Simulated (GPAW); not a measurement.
# Cost against accuracy in the optics of BeTe

Aim: to see which settings the spectrum of BeTe depends on, and what each costs. The cell comes from an older database entry, whose edges can differ from later determinations, mostly by under a per cent.

Program: GPAW 26.7.0. Level of theory: DFT, PBE, plane-wave PAW (GPAW data sets), scalar-relativistic, RPA, optical limit. Results are calculated unless marked as measured.

The database entry behind the starting cell differs from later determinations by our own check (an axis about 1.5 % short against later determinations), so it need not match the best structure at ambient conditions.

### 1. The starting structure

The structure is cubic, space group F-43m (No. 216). The conventional cell has a = 5.540 Å, b = 5.540 Å, c = 5.540 Å, α = 90.00°, β = 90.00°, γ = 90.00°. Nearest to Te lie 4 Be at 2.40 Å. Be has 4 Te at 2.40 Å nearest. Farther neighbours and most contacts between anions are not listed.

Coordinates:

```xyz
2
Lattice="0.0000 2.7700 2.7700 2.7700 0.0000 2.7700 2.7700 2.7700 0.0000" Properties=species:S:1:pos:R:3 pbc="T T T"
Te    4.1550    4.1550    4.1550
Be    0.0000    0.0000    0.0000
```

### 2. Bands for the response

The response needs many more empty bands than the density does.

This step: DFT, PBE, plane-wave PAW (GPAW data sets), scalar-relativistic, bands at fixed density (GPAW 26.7.0).

File nscf.py:

```python
from ase.dft.bandgap import bandgap
from gpaw import GPAW, FermiDirac

calc = GPAW('gs.gpw').fixed_density(kpts={'size': (11, 11, 11), 'gamma': True}, nbands=43, convergence={'bands': 37},
                                    occupations=FermiDirac(0.001), txt='nscf.txt')
print('gap (eV)', bandgap(calc, output=None)[0])
print('direct gap (eV)', bandgap(calc, direct=True, output=None)[0])
print('top band over the Fermi level (eV)', min(calc.get_eigenvalues(kpt=k)[36] for k in range(len(calc.get_ibz_k_points()))) - calc.get_fermi_level())
calc.write('full.gpw', mode='all')
```

Run with:

```bash
> OMP_NUM_THREADS=1 python nscf.py
```

Numbers of over 12 decimals in the logs are rounded to 6 here.

Output:

```text
Diagonalizing LCAO Hamiltonian
Converting LCAO to pw mode
convergence criteria:
- Maximum integral of absolute [eigenst]ate change: 4e-08 eV^2 / valence electron
maximum number of iterations: 150

SCF iterations
|iter     |      energy | eigst |  dens |
|iter:   1||             | +4.02 |       |
|iter:   2||             | +2.70 |       |
|iter:   3||             | +1.68 |       |
[...]
|iter:  17||             | -6.90 |       |
|iter:  18||             | -7.25 |       |
|iter:  19||             | -7.59c|       |
SCF steps: 19
  __  _  _
 | _ |_)|_||  |
 |__||  | ||/\| - 26.7.0

Versions:
  Python: 3.12.14
  ASE:    3.29.0
  Numpy:  2.5.5
  Scipy:  1.18.1
  Libxc:  7.0.0

Input parameters:
  mode=PW(ecut=500.0),
  convergence={'bands': 37},
  gpts=array([21, 21, 21]),
  kpts=MonkhorstPack(size=(11, 11, 11), gamma=True),
  maxiter=150,
  nbands=43,
  occupations=Occupations(name='fermi-dirac', width=0.001, fixmagmom=False),
  parallel={},
  xc=XC(name='PBE')

--- standard output ---
gap (eV) 1.883276
direct gap (eV) 3.584822
top band over the Fermi level (eV) 38.284895
```

Wall time 97 s (1 thread of Arm Neoverse V1, shared host); peak memory 0.18 GiB.

Read-outs, printed or worked out from the files:

```
gap on the k-mesh      : 1.883 eV
direct gap on the mesh : 3.585 eV
```

### 3. Dielectric function, RPA

Local fields let the induced charge screen the field inside the cell, which as a rule lowers ε, most along directions where the density is uneven.

This step: DFT, PBE, plane-wave PAW (GPAW data sets), scalar-relativistic, RPA, optical limit (GPAW 26.7.0).

File df.py:

```python
from gpaw.response.df import DielectricFunction

df = DielectricFunction('full.gpw', frequencies={'type': 'nonlinear', 'domega0': 0.03, 'omega2': 8},
                        ecut=50,
                        eta=0.15,
                        nbands=37,
                        txt='df.txt')
for direction in ['x']:
    df.get_dielectric_function(xc='RPA', direction=direction, filename=f'df_{direction}.csv')
```

Run with:

```bash
> OMP_NUM_THREADS=1 python df.py
```

Output:

```text
Using integrator: PointIntegrator
NonLinearFrequencyDescriptor(from 0.000 to 55.235 eV, 478 points)
Nonperiodic BCs:  [False False False]
Using integrator: PointIntegrator
NonLinearFrequencyDescriptor(from 0.000 to 55.235 eV, 478 points)
Nonperiodic BCs:  [False False False]

Calculating chi0 body with:
    Ground state adapter containing:
    Number of spins: 1
    Number of kpoints: 1331
    Number of irreducible kpoints: 56
    Number of completely occupied states: 4
    Number of partially occupied states: 4

    Linear response parametrization:
    q_c: [0.0, 0.0, 0.0]
[...]
Calculating chi0 optical extensions with:
    Ground state adapter containing:
    Number of spins: 1
    Number of kpoints: 1331
    Number of irreducible kpoints: 56
    Number of completely occupied states: 4
    Number of partially occupied states: 4

    Linear response parametrization:
    Number of frequency points: 478
    Planewave cutoff: 50.0
    Number of bands: 37
    Number of planewaves: 27
    Broadening (eta): 0.15
Integrating chi0 head and wings.

Symmetries of q_c:
    Direct symmetries (Uq -> q): 24
    Indirect symmetries (TUq -> q): 24
In total 48 allowed symmetries.

56 groups of equivalent kpoints. 95.792637% reduction.

Integral kind: spectral function wings
```

Wall time 6.4 s (1 thread); peak memory 0.19 GiB.

This step gave:

* electronic dielectric constant ε∞, mean over x, y and z (by symmetry where fewer were run): 7.038
* main peak of Im epsilon, first axis: 5.071 eV

The Im ε, E ∥ x has structure finer than the step of the table below, so its rows give means over 0.5 eV, whole bins alone (the curve runs from 0 to 14.0 eV). Peaks (eV: height): 5.08: 21.4, 5.87: 17.5.

Values under the direct gap are tails of Lorentzian lines. Im ε, E ∥ x against photon energy; means over each step:

```tsv
photon energy (eV)	Im ε, E ∥ x
0.5	0.0313
1.0	0.0666
1.5	0.112
2.0	0.177
2.5	0.288
3.0	0.535
3.5	1.69
4.0	5.94
4.5	10.0
5.0	18.3
5.5	14.3
6.0	15.1
6.5	9.09
7.0	4.69
7.5	4.21
8.0	4.74
8.5	3.52
9.0	2.09
9.5	1.86
10.0	2.00
10.5	1.59
11.0	1.42
11.5	1.22
12.0	0.999
12.5	0.818
13.0	0.795
13.5	0.814
```

### 4. Scissors of 0.4 eV

The gap is opened by hand; the transitions move up and the static response falls.

df.py, as its differences from that of step 3:

```diff
@@ -6,2 +6,3 @@
                         nbands=37,
+                        eshift=0.4,
                         txt='df.txt')
```

Run with:

```bash
> OMP_NUM_THREADS=1 python df.py
```

Output:

```text
Using integrator: PointIntegrator
NonLinearFrequencyDescriptor(from 0.000 to 55.235 eV, 478 points)
Nonperiodic BCs:  [False False False]
Using integrator: PointIntegrator
NonLinearFrequencyDescriptor(from 0.000 to 55.235 eV, 478 points)
Nonperiodic BCs:  [False False False]

Calculating chi0 body with:
    Ground state adapter containing:
    Number of spins: 1
    Number of kpoints: 1331
    Number of irreducible kpoints: 56
    Number of completely occupied states: 4
    Number of partially occupied states: 4

    Linear response parametrization:
    q_c: [0.0, 0.0, 0.0]
[...]
Calculating chi0 optical extensions with:
    Ground state adapter containing:
    Number of spins: 1
    Number of kpoints: 1331
    Number of irreducible kpoints: 56
    Number of completely occupied states: 4
    Number of partially occupied states: 4

    Linear response parametrization:
    Number of frequency points: 478
    Planewave cutoff: 50.0
    Number of bands: 37
    Number of planewaves: 27
    Broadening (eta): 0.15
Integrating chi0 head and wings.

Symmetries of q_c:
    Direct symmetries (Uq -> q): 24
    Indirect symmetries (TUq -> q): 24
In total 48 allowed symmetries.

56 groups of equivalent kpoints. 95.792637% reduction.

Integral kind: spectral function wings
```

Wall time 6.2 s (1 thread); peak memory 0.19 GiB.

Numbers from this step:

- electronic dielectric constant ε∞, mean over x, y and z (by symmetry where fewer were run): 6.654
- main peak of Im epsilon, first axis: 5.469 eV

The Im ε has structure finer than the step of the table below, so its rows give means over 0.5 eV, whole bins alone (the curve runs from 0 to 14.0 eV). Peaks (eV: height): base run 5.08: 21.4, 5.87: 17.5; scissors of 0.4 eV 5.47: 21.4, 6.28: 17.5.

The runs together. The Im ε by photon energy; means over each step:

```tsv
photon energy (eV)	base run	scissors of 0.4 eV
0.5	0.0313	0.0249
1.0	0.0666	0.0525
1.5	0.112	0.0863
2.0	0.177	0.132
2.5	0.288	0.202
3.0	0.535	0.328
3.5	1.69	0.637
4.0	5.94	2.30
4.5	10.0	6.87
5.0	18.3	11.3
5.5	14.3	18.6
6.0	15.1	14.5
6.5	9.09	14.1
7.0	4.69	8.03
7.5	4.21	4.34
8.0	4.74	4.56
8.5	3.52	4.50
9.0	2.09	3.18
9.5	1.86	1.99
10.0	2.00	1.92
10.5	1.59	1.91
11.0	1.42	1.60
11.5	1.22	1.39
12.0	0.999	1.17
12.5	0.818	0.964
13.0	0.795	0.812
13.5	0.814	0.801
```

ε∞ goes from 7.04 to 6.65 and the main peak goes from 5.07 to 5.47 eV, at about the same cost with the bands' step included (this step alone took 6.2 s, against 6.4 s).

### 5. Scissors of 0.8 eV

A scissors shift moves all empty bands up rigidly, as a cheap stand-in for the quasiparticle correction.

df.py, as its differences from that of step 4:

```diff
@@ -6,3 +6,3 @@
                         nbands=37,
-                        eshift=0.4,
+                        eshift=0.8,
                         txt='df.txt')
```

Run with:

```bash
> OMP_NUM_THREADS=1 python df.py
```

Output:

```text
Using integrator: PointIntegrator
NonLinearFrequencyDescriptor(from 0.000 to 55.235 eV, 478 points)
Nonperiodic BCs:  [False False False]
Using integrator: PointIntegrator
NonLinearFrequencyDescriptor(from 0.000 to 55.235 eV, 478 points)
Nonperiodic BCs:  [False False False]

Calculating chi0 body with:
    Ground state adapter containing:
    Number of spins: 1
    Number of kpoints: 1331
    Number of irreducible kpoints: 56
    Number of completely occupied states: 4
    Number of partially occupied states: 4

    Linear response parametrization:
    q_c: [0.0, 0.0, 0.0]
[...]
Calculating chi0 optical extensions with:
    Ground state adapter containing:
    Number of spins: 1
    Number of kpoints: 1331
    Number of irreducible kpoints: 56
    Number of completely occupied states: 4
    Number of partially occupied states: 4

    Linear response parametrization:
    Number of frequency points: 478
    Planewave cutoff: 50.0
    Number of bands: 37
    Number of planewaves: 27
    Broadening (eta): 0.15
Integrating chi0 head and wings.

Symmetries of q_c:
    Direct symmetries (Uq -> q): 24
    Indirect symmetries (TUq -> q): 24
In total 48 allowed symmetries.

56 groups of equivalent kpoints. 95.792637% reduction.

Integral kind: spectral function wings
```

It took 6.3 s on 1 thread; peak memory 0.19 GiB.

Numbers from this step:

| Quantity | Value |
| --- | --- |
| electronic dielectric constant ε∞, mean over x, y and z (by symmetry where fewer were run) | 6.318 |
| main peak of Im epsilon, first axis | 5.870 eV |

The Im ε has structure finer than the step of the table below, so its rows give means over 0.5 eV, whole bins alone (the curve runs from 0 to 14.0 eV). Peaks (eV: height): base run 5.08: 21.4, 5.87: 17.5; scissors of 0.8 eV 5.87: 21.4, 6.66: 17.5.

The runs together. Im ε against photon energy; means over each step:

```tsv
photon energy (eV)	base run	scissors of 0.8 eV
0.5	0.0313	0.0202
1.0	0.0666	0.0422
1.5	0.112	0.0684
2.0	0.177	0.102
2.5	0.288	0.151
3.0	0.535	0.227
3.5	1.69	0.372
4.0	5.94	0.775
4.5	10.0	3.10
5.0	18.3	7.67
5.5	14.3	13.0
6.0	15.1	18.0
6.5	9.09	15.1
7.0	4.69	12.7
7.5	4.21	7.04
8.0	4.74	4.12
8.5	3.52	4.88
9.0	2.09	4.27
9.5	1.86	2.83
10.0	2.00	1.92
10.5	1.59	1.99
11.0	1.42	1.78
11.5	1.22	1.59
12.0	0.999	1.37
12.5	0.818	1.12
13.0	0.795	0.926
13.5	0.814	0.815
```

ε∞ goes from 7.04 to 6.32 and the main peak goes from 5.07 to 5.87 eV, at about the same cost with the bands' step included (this step alone took 6.3 s, against 6.4 s).

### 6. Scissors of 1.2 eV

df.py, as its differences from that of step 5:

```diff
@@ -6,3 +6,3 @@
                         nbands=37,
-                        eshift=0.8,
+                        eshift=1.2,
                         txt='df.txt')
```

Run with:

```bash
> OMP_NUM_THREADS=1 python df.py
```

Output:

```text
Using integrator: PointIntegrator
NonLinearFrequencyDescriptor(from 0.000 to 55.235 eV, 478 points)
Nonperiodic BCs:  [False False False]
Using integrator: PointIntegrator
NonLinearFrequencyDescriptor(from 0.000 to 55.235 eV, 478 points)
Nonperiodic BCs:  [False False False]

Calculating chi0 body with:
    Ground state adapter containing:
    Number of spins: 1
    Number of kpoints: 1331
    Number of irreducible kpoints: 56
    Number of completely occupied states: 4
    Number of partially occupied states: 4

    Linear response parametrization:
    q_c: [0.0, 0.0, 0.0]
[...]
Calculating chi0 optical extensions with:
    Ground state adapter containing:
    Number of spins: 1
    Number of kpoints: 1331
    Number of irreducible kpoints: 56
    Number of completely occupied states: 4
    Number of partially occupied states: 4

    Linear response parametrization:
    Number of frequency points: 478
    Planewave cutoff: 50.0
    Number of bands: 37
    Number of planewaves: 27
    Broadening (eta): 0.15
Integrating chi0 head and wings.

Symmetries of q_c:
    Direct symmetries (Uq -> q): 24
    Indirect symmetries (TUq -> q): 24
In total 48 allowed symmetries.

56 groups of equivalent kpoints. 95.792637% reduction.

Integral kind: spectral function wings
```

The job ended after 6.6 s (1 thread; peak memory 0.19 GiB).

Read-outs, printed or worked out from the files:

* electronic dielectric constant ε∞, mean over x, y and z (by symmetry where fewer were run): 6.022
* main peak of Im epsilon, first axis: 6.272 eV

The Im ε has structure finer than the step of the table below, so its rows give means over 0.5 eV, whole bins alone (the curve runs from 0 to 14.0 eV). Peaks (eV: height): base run 5.08: 21.4, 5.87: 17.5; scissors of 1.2 eV 6.28: 21.4, 7.10: 17.5.

The runs together. Table of Im ε by photon energy; means over each step:

```tsv
photon energy (eV)	base run	scissors of 1.2 eV
0.5	0.0313	0.0166
1.0	0.0666	0.0345
1.5	0.112	0.0553
2.0	0.177	0.0813
2.5	0.288	0.116
3.0	0.535	0.168
3.5	1.69	0.253
4.0	5.94	0.422
4.5	10.0	0.979
5.0	18.3	4.04
5.5	14.3	8.36
6.0	15.1	15.2
6.5	9.09	16.6
7.0	4.69	15.6
7.5	4.21	11.4
8.0	4.74	6.13
8.5	3.52	4.02
9.0	2.09	5.06
9.5	1.86	4.07
10.0	2.00	2.53
10.5	1.59	1.88
11.0	1.42	2.05
11.5	1.22	1.68
12.0	0.999	1.56
12.5	0.818	1.35
13.0	0.795	1.09
13.5	0.814	0.889
```

ε∞ goes from 7.04 to 6.02 and the main peak goes from 5.07 to 6.27 eV, at about the same cost with the bands' step included (this step alone took 6.6 s, against 6.4 s).

### 7. Scissors of 1.6 eV

df.py, as its differences from that of step 6:

```diff
@@ -6,3 +6,3 @@
                         nbands=37,
-                        eshift=1.2,
+                        eshift=1.6,
                         txt='df.txt')
```

Run with:

```bash
> OMP_NUM_THREADS=1 python df.py
```

Output:

```text
Using integrator: PointIntegrator
NonLinearFrequencyDescriptor(from 0.000 to 55.235 eV, 478 points)
Nonperiodic BCs:  [False False False]
Using integrator: PointIntegrator
NonLinearFrequencyDescriptor(from 0.000 to 55.235 eV, 478 points)
Nonperiodic BCs:  [False False False]

Calculating chi0 body with:
    Ground state adapter containing:
    Number of spins: 1
    Number of kpoints: 1331
    Number of irreducible kpoints: 56
    Number of completely occupied states: 4
    Number of partially occupied states: 4

    Linear response parametrization:
    q_c: [0.0, 0.0, 0.0]
[...]
Calculating chi0 optical extensions with:
    Ground state adapter containing:
    Number of spins: 1
    Number of kpoints: 1331
    Number of irreducible kpoints: 56
    Number of completely occupied states: 4
    Number of partially occupied states: 4

    Linear response parametrization:
    Number of frequency points: 478
    Planewave cutoff: 50.0
    Number of bands: 37
    Number of planewaves: 27
    Broadening (eta): 0.15
Integrating chi0 head and wings.

Symmetries of q_c:
    Direct symmetries (Uq -> q): 24
    Indirect symmetries (TUq -> q): 24
In total 48 allowed symmetries.

56 groups of equivalent kpoints. 95.792637% reduction.

Integral kind: spectral function wings
```

Elapsed: 6.3 s, on 1 thread; peak memory 0.19 GiB.

This step gave:

- electronic dielectric constant ε∞, mean over x, y and z (by symmetry where fewer were run): 5.758
- main peak of Im epsilon, first axis: 6.669 eV

The Im ε has structure finer than the step of the table below, so its rows give means over 0.5 eV, whole bins alone (the curve runs from 0 to 14.0 eV). Peaks (eV: height): base run 5.08: 21.4, 5.87: 17.5; scissors of 1.6 eV 6.66: 21.4, 7.50: 17.5.

The runs together. The Im ε by photon energy; means over each step:

```tsv
photon energy (eV)	base run	scissors of 1.6 eV
0.5	0.0313	0.0139
1.0	0.0666	0.0287
1.5	0.112	0.0455
2.0	0.177	0.0660
2.5	0.288	0.0925
3.0	0.535	0.129
3.5	1.69	0.185
4.0	5.94	0.280
4.5	10.0	0.482
5.0	18.3	1.28
5.5	14.3	5.00
6.0	15.1	9.14
6.5	9.09	17.2
7.0	4.69	15.1
7.5	4.21	15.7
8.0	4.74	10.3
8.5	3.52	5.34
9.0	2.09	4.07
9.5	1.86	5.02
10.0	2.00	3.88
10.5	1.59	2.30
11.0	1.42	1.88
11.5	1.22	2.07
12.0	0.999	1.64
12.5	0.818	1.50
13.0	0.795	1.31
13.5	0.814	1.06
```

ε∞ goes from 7.04 to 5.76 and the main peak goes from 5.07 to 6.67 eV, at about the same cost with the bands' step included (this step alone took 6.3 s, against 6.4 s).

### 8. Scissors of 2 eV

df.py, as its differences from that of step 7:

```diff
@@ -6,3 +6,3 @@
                         nbands=37,
-                        eshift=1.6,
+                        eshift=2.0,
                         txt='df.txt')
```

Run with:

```bash
> OMP_NUM_THREADS=1 python df.py
```

Output:

```text
Using integrator: PointIntegrator
NonLinearFrequencyDescriptor(from 0.000 to 55.235 eV, 478 points)
Nonperiodic BCs:  [False False False]
Using integrator: PointIntegrator
NonLinearFrequencyDescriptor(from 0.000 to 55.235 eV, 478 points)
Nonperiodic BCs:  [False False False]

Calculating chi0 body with:
    Ground state adapter containing:
    Number of spins: 1
    Number of kpoints: 1331
    Number of irreducible kpoints: 56
    Number of completely occupied states: 4
    Number of partially occupied states: 4

    Linear response parametrization:
    q_c: [0.0, 0.0, 0.0]
[...]
Calculating chi0 optical extensions with:
    Ground state adapter containing:
    Number of spins: 1
    Number of kpoints: 1331
    Number of irreducible kpoints: 56
    Number of completely occupied states: 4
    Number of partially occupied states: 4

    Linear response parametrization:
    Number of frequency points: 478
    Planewave cutoff: 50.0
    Number of bands: 37
    Number of planewaves: 27
    Broadening (eta): 0.15
Integrating chi0 head and wings.

Symmetries of q_c:
    Direct symmetries (Uq -> q): 24
    Indirect symmetries (TUq -> q): 24
In total 48 allowed symmetries.

56 groups of equivalent kpoints. 95.792637% reduction.

Integral kind: spectral function wings
```

Elapsed: 6.3 s, on 1 thread; peak memory 0.19 GiB.

Numbers from this step:

| Item | Value |
| --- | --- |
| electronic dielectric constant ε∞, mean over x, y and z (by symmetry where fewer were run) | 5.523 |
| main peak of Im epsilon, first axis | 7.070 eV |

The Im ε has structure finer than the step of the table below, so its rows give means over 0.5 eV, whole bins alone (the curve runs from 0 to 14.0 eV). Peaks (eV: height): base run 5.08: 21.4, 5.87: 17.5; scissors of 2 eV 7.10: 21.3, 7.91: 17.5.

The runs together. The Im ε by photon energy; means over each step:

```tsv
photon energy (eV)	base run	scissors of 2 eV
0.5	0.0313	0.0117
1.0	0.0666	0.0241
1.5	0.112	0.0380
2.0	0.177	0.0545
2.5	0.288	0.0752
3.0	0.535	0.103
3.5	1.69	0.142
4.0	5.94	0.203
4.5	10.0	0.311
5.0	18.3	0.557
5.5	14.3	1.72
6.0	15.1	5.99
6.5	9.09	10.1
7.0	4.69	18.4
7.5	4.21	14.4
8.0	4.74	15.3
8.5	3.52	9.22
9.0	2.09	4.78
9.5	1.86	4.28
10.0	2.00	4.85
10.5	1.59	3.61
11.0	1.42	2.14
11.5	1.22	1.91
12.0	0.999	2.04
12.5	0.818	1.63
13.0	0.795	1.46
13.5	0.814	1.26
```

ε∞ goes from 7.04 to 5.52 and the main peak goes from 5.07 to 7.07 eV, at about the same cost with the bands' step included (this step alone took 6.3 s, against 6.4 s).

### 9. Runs side by side

Times include the step that made the bands; memory is that of the last step alone.

Times are for 1 thread of Arm Neoverse V1, shared host. The runs compared:

```tsv
no.	run	electronic dielectric constant ε∞, mean over x, y and z (by symmetry where fewer were run)	main peak of Im epsilon, first axis (eV)	time	memory (GiB)
1	dielectric function, RPA	7.038	5.071	1.7 min	0.19
2	scissors of 0.4 eV	6.654	5.469	1.7 min	0.19
3	scissors of 0.8 eV	6.318	5.870	1.7 min	0.19
4	scissors of 1.2 eV	6.022	6.272	1.7 min	0.19
5	scissors of 1.6 eV	5.758	6.669	1.7 min	0.19
6	scissors of 2 eV	5.523	7.070	1.7 min	0.19
```

### 10. Summary of results

* electronic dielectric constant ε∞, mean over x, y and z (by symmetry where fewer were run) (RPA): 7.04
* main peak of Im epsilon, first axis: 5.07 eV

What this shows: ε∞ moves most in “scissors of 2 eV” (-22 %), “scissors of 1.6 eV” (-18 %) and “scissors of 1.2 eV” (-14 %). On the mesh the gap is 1.88 eV and the least direct gap 3.58 eV, so on this mesh the band edges lie at different points. Across the runs of step 9 the electronic dielectric constant ε∞, mean over x, y and z (by symmetry where fewer were run) runs from 5.52 (scissors of 2 eV) to 7.04 (dielectric function, RPA). Excitons and phonon-assisted transitions are missing; PBE gaps are as a rule too small, which pulls the onset down and ε∞ up. Spin-orbit coupling is left out although heavy atoms are present. The sum runs over mesh points, so small or evenly spaced maxima can still be ripples of the mesh.

[Machine, clock and banner lines and Python warnings are left out of the logs.]

[Logs are printed without paths, hosts, clocks, repeated set-up lines and the standing remarks that a program may print on its own settings, such as how far it seeks lower states.]

[Hosts, paths, dates, database ids (printed as entryN), source tags and the programs' standing remarks are cut or masked in the printed files.]
